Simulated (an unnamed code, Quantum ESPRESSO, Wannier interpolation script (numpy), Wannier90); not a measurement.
# NiPt: anomalous Hall and Nernst conductivities from Wannier functions, part 3 of 3

How large a transverse current does the Berry curvature of NiPt drive, and how does it follow the filling?

unnamed code; PBE, plane waves, spinors with spin–orbit coupling; Wannier interpolation.

So far. Step 4 (Sums over the zone): On the meshes from coarse to fine the spin Hall component z:xy at 300 K reads 1574, 1573 and 1591 (hbar/e) S/cm. The last step changes it by about 1 %, so at the Fermi energy the sum has settled for this model.

## 5. Another try

Level of this step: Wannier interpolation of PBE plane-wave DFT on spinors with spin-orbit coupling, norm-conserving fully relativistic potentials; rigid bands, intrinsic parts; majority spin along the axis (Wannier interpolation script (numpy)).

One choice of the model is changed to see whether the results hang on it: a higher frozen window.

berry.in reads:

```
seed = w
model = projections
fermi_energy = 20.76205
temperature = 300
threads = 2
electrons = 20
moments = 0.000 0.000 0.755  -0.000 0.000 0.187
meshes = 18 18 18  36 36 36
reduce_mesh = true
outer_window = 10.8 63.58
subspace_iterations = 15
spread_steps = 150
start = atomic
l_leaves_out = 2 5  # p shells of the metals
broadening = 0.1
frozen_window = 10.8 26.76
bands_file = bands.tsv
path = 0 0 0  0.5 0.5 0.5  0.81057397 0.18942603 0.5  0.5 -0.18942603 0.18942603  0.5 0 -0  0 0 0
check_window = 1.5
```

Started as:

```sh
python berry.py berry.in
```

Log:

```text
Wannier interpolation of Berry-phase quantities

 bands 86, functions 36, k-points 216 (6 6 6), neighbours 8
 states in the outer window: 62 to 69; frozen: 24 to 26
 subspace: Omega_I = 25.0406 A^2 after 15 iterations; least singular value of the projections 5.83e-02; spread descent 70 steps; share on the trial orbitals 0.9920
 total spread 40.4662 A^2
   n      centre (A)                     spread (A^2)
   1    0.0000    0.0000    0.0000     1.3994
   2    0.0000    0.0000    0.0000     1.4056
   3    0.0000    0.0000    0.0000     1.7282
   4    0.0000    0.0000    0.0000     1.7589
   5    0.0000    0.0000    0.0000     1.6423
   6    0.0000    0.0000    0.0000     1.6570
[...]
sums are averaged over 12 operations of the point group (6 with time reversal)
 Fermi level of the model for 20 electrons at 300 K: 20.7691 eV (+7 meV from the typed one)

 bands on the path within 1.5 eV of the Fermi level: miss against the run's own, r.m.s. 4.5 meV, largest 42 meV (1140 levels)
 model ready after 36 s

 anomalous Hall conductivity at the Fermi level (S/cm)
   mesh            T = 0: yz          zx          xy    |  T: yz          zx          xy       seconds   points summed
   18   18   18          0.0         0.0       245.3  |         0.0         0.0       400.4       8.9      5832
   36   36   36          0.0         0.0       -68.6  |         0.0         0.0        52.6      10.3      6912
 mesh 18 18 18: spin Hall z:xy x:yz y:zx    1563.1    2286.9     876.7; orbital    1678.6    1389.3    1611.4; Nernst   0.000   0.000  -4.901
 mesh 36 36 36: spin Hall z:xy x:yz y:zx    1552.5    2056.1     653.5; orbital    1817.2    1307.1    1576.5; Nernst   0.000   0.000  -6.470
 largest part removed by the averaging on the shifted mesh 18 18 18 (noise of model and mesh): ahc 189, shc 116, ohc 89

 at the Fermi level, T = 300 K: states below 19.994, density of states 3.260 /eV a cell
 anomalous Nernst conductivity yz zx xy (A/(m K)):     0.000     0.000    -6.470
 plasma energies xx yy zz (eV):    6.635    6.635    4.967
 spin moment of the model (muB):    0.000    0.000    0.982
 orbital moment about the atoms (muB):   0.0000   0.0000   0.1037
 spin Hall conductivity ((hbar/e) S/cm); rows current, columns field
   x      -278.6        0.0        0.0
             0.0      278.6     2056.1
             0.0     -653.5        0.0
   y         0.0      278.6    -2056.1
           278.6        0.0        0.0
           653.5        0.0        0.0
   z         0.0     1552.5        0.0
         -1552.5        0.0        0.0
             0.0        0.0        0.0
 orbital (atom-centred) Hall conductivity ((hbar/e) S/cm); rows current, columns field
   x      -318.5        0.0        0.0
             0.0      318.5     1307.1
             0.0    -1576.5        0.0
   y         0.0      318.5    -1307.1
           318.5        0.0        0.0
          1576.5        0.0        0.0
   z         0.0     1817.2        0.0
         -1817.2        0.0        0.0
             0.0        0.0        0.0
[...]
done after 55 s
```

Wall time 55 s (2 threads of Arm Neoverse V2, shared host); peak memory 0.98 GiB.

This step gave:

```yaml
gauge_invariant_spread: 25.04 Å²
miss_along_the_path_near_the_fermi_energy_r_m_s: 0.004508 eV
miss_along_the_path_near_the_fermi_energy_largest: 0.04200 eV
total_spread: 40.47 Å²
```

On the same mesh the Hall value goes from 118 to 52.6 S/cm, a change of 56 %, on a mesh that isn't converged, so noise and choice aren't told apart. The Nernst value goes from -6.5 to -6.5 A/(m K).

## 6. Another try

One choice of the model is changed to see whether the results hang on it: no averaging over the point group.

Edit berry.in of step 5 so:

```diff
@@ -7,5 +7,5 @@
 moments = 0.000 0.000 0.755  -0.000 0.000 0.187
-meshes = 18 18 18  36 36 36
-reduce_mesh = true
+meshes = 18 18 18
 outer_window = 10.8 63.58
+frozen_window = 10.8 23.76
 subspace_iterations = 15
@@ -15,3 +15,4 @@
 broadening = 0.1
-frozen_window = 10.8 26.76
+symmetrise = false
+reduce_mesh = false
 bands_file = bands.tsv
```

Started as:

```sh
python berry.py berry.in
```

Log:

```text
Wannier interpolation of Berry-phase quantities

 bands 86, functions 36, k-points 216 (6 6 6), neighbours 8
 states in the outer window: 62 to 69; frozen: 20 to 24
 subspace: Omega_I = 24.7057 A^2 after 15 iterations; least singular value of the projections 5.83e-02; spread descent 69 steps; share on the trial orbitals 0.9912
 total spread 40.0128 A^2
   n      centre (A)                     spread (A^2)
   1    0.0000    0.0000    0.0000     1.3589
   2    0.0000    0.0000    0.0000     1.3685
   3    0.0000    0.0000    0.0000     1.7093
   4    0.0000    0.0000    0.0000     1.7399
   5    0.0000    0.0000    0.0000     1.5969
   6    0.0000    0.0000    0.0000     1.6124
[...]
sums are averaged over 1 operations of the point group (0 with time reversal)
 Fermi level of the model for 20 electrons at 300 K: 20.7706 eV (+9 meV from the typed one)

 bands on the path within 1.5 eV of the Fermi level: miss against the run's own, r.m.s. 3.2 meV, largest 39 meV (1139 levels)
 model ready after 40 s

 anomalous Hall conductivity at the Fermi level (S/cm)
   mesh            T = 0: yz          zx          xy    |  T: yz          zx          xy       seconds   points summed
   18   18   18        -12.1      -392.4       300.9  |      -176.4      -200.9       420.1       8.9      5832
 mesh 18 18 18: spin Hall z:xy x:yz y:zx    1530.0    2387.1     919.9; orbital    1637.1    1342.1    1581.8; Nernst   2.815   1.903  -4.704
 largest part removed by the averaging on the shifted mesh 18 18 18 (noise of model and mesh): ahc 0, shc 0, ohc 0

 at the Fermi level, T = 300 K: states below 20.001, density of states 3.207 /eV a cell
 anomalous Nernst conductivity yz zx xy (A/(m K)):     2.815     1.903    -4.704
 plasma energies xx yy zz (eV):    5.863    5.913    5.060
 spin moment of the model (muB):    0.000    0.000    0.970
 orbital moment about the atoms (muB):  -0.0003  -0.0004   0.0999
 spin Hall conductivity ((hbar/e) S/cm); rows current, columns field
   x      -268.0      102.9     -110.0
            17.4      218.7     2387.1
           -78.8     -828.3      -10.4
   y       -42.4      189.0    -2180.3
            98.9       60.2       90.6
           919.9       59.2       77.8
   z        39.5     1530.0       96.4
         -1614.4      -41.1      -98.7
           -92.9       52.8       -6.1
 orbital (atom-centred) Hall conductivity ((hbar/e) S/cm); rows current, columns field
   x      -207.6       50.6      -24.4
           -29.3      339.5     1342.1
           -31.1    -1571.8      -43.3
   y       -64.4      312.1    -1260.4
           275.6      -63.8       19.1
          1581.8       22.0       61.6
   z        13.9     1637.1       52.4
         -1677.3      -18.3      -58.2
            38.2      -82.5        8.6
 Berry curvature dipole D_ab:  -0.2902   0.0561   0.0950   0.1931   0.1883  -0.0329   0.0246   0.0039   0.0277

[...]
done after 49 s
```

Run time: 49 s. Hardware: 2 threads; peak memory 0.98 GiB.

Read from the output:

- gauge-invariant spread: 24.71 Å²
- miss along the path near the Fermi energy, r.m.s.: 0.003153 eV
- miss along the path near the Fermi energy, largest: 0.03893 eV
- total spread: 40.01 Å²

On the same mesh the Hall value goes from 423 to 420 S/cm, a change of 0.60 %, on a mesh that isn't converged, so noise and choice aren't told apart. The Nernst value goes from -4.9 to -4.7 A/(m K).

## 7. Outcome

```
state                                                     : ferromagnetic
anomalous Hall conductivity at 300 K (yz, zx, xy)         : 0, 0, 196 S/cm
anomalous Nernst conductivity at 300 K                    : 0, 0, -3.0 A/(m K), in doubt
spin Hall conductivity z:xy (spin:current,field) at 300 K : 1591 (hbar/e) S/cm
Wannier functions                                         : 36, miss along the path 3.2 meV r.m.s. near the Fermi energy
```

What this shows: At 300 K the intrinsic Hall conductivity along the spin axis is 196 S/cm (in doubt, see below). The spin Hall conductivity z:xy is 1591 (hbar/e) S/cm, of the size found in the strongest spin Hall conductors. Within ±1.0 eV this spin Hall component is largest in size, about 1966, with the Fermi energy shifted by 0.15 eV; away from zero shift the mesh wasn't checked. In doubt: the Hall value (not converged in the mesh; on the coarsest mesh the averaging over the point group removed a part that isn't small against it) and the Nernst value (not converged in the mesh). A shift of the Fermi energy by ±0.1 eV moves the largest component between 61.8 and 570 S/cm, so doping, disorder or another functional can change it much. The curvature on the map reaches about 151 Å². The search found 15 touching points with a Chern number within 0.2 eV of the Fermi energy; their charges sum to +5, so the list is not whole. In the results only the spin Hall component with the spin along the moments is given; where spin–orbit splittings are small, it also hangs on the damping of close pairs (0.02 eV here). Only the intrinsic part is computed; wherever there are carriers, scattering adds side-jump and skew parts of either sign. The typed magnetic state was kept; it was not shown to be the lowest, and a real sample may order otherwise. The cell comes from a database of computed structures and need not be a phase that has been made.

[Logs and program files are shortened in this print: banners, set-up blocks, solver, clock and traceback lines can be left out without a mark of their own.]

[Logs are printed without paths, hosts, clocks, repeated set-up lines and the standing remarks that a program may print on its own settings, such as how far it seeks lower states.]

[Hosts, paths, dates, database ids (printed as entryN), source tags and the programs' standing remarks are cut or masked in the printed files.]

[Where a cell is said to come from a database of computed structures, the database is the Materials Project.]

[Lattice constants of own cells that a recipe calls measured were typed without a cited source.]

[This study's Quantum ESPRESSO runs used version 7.5.]
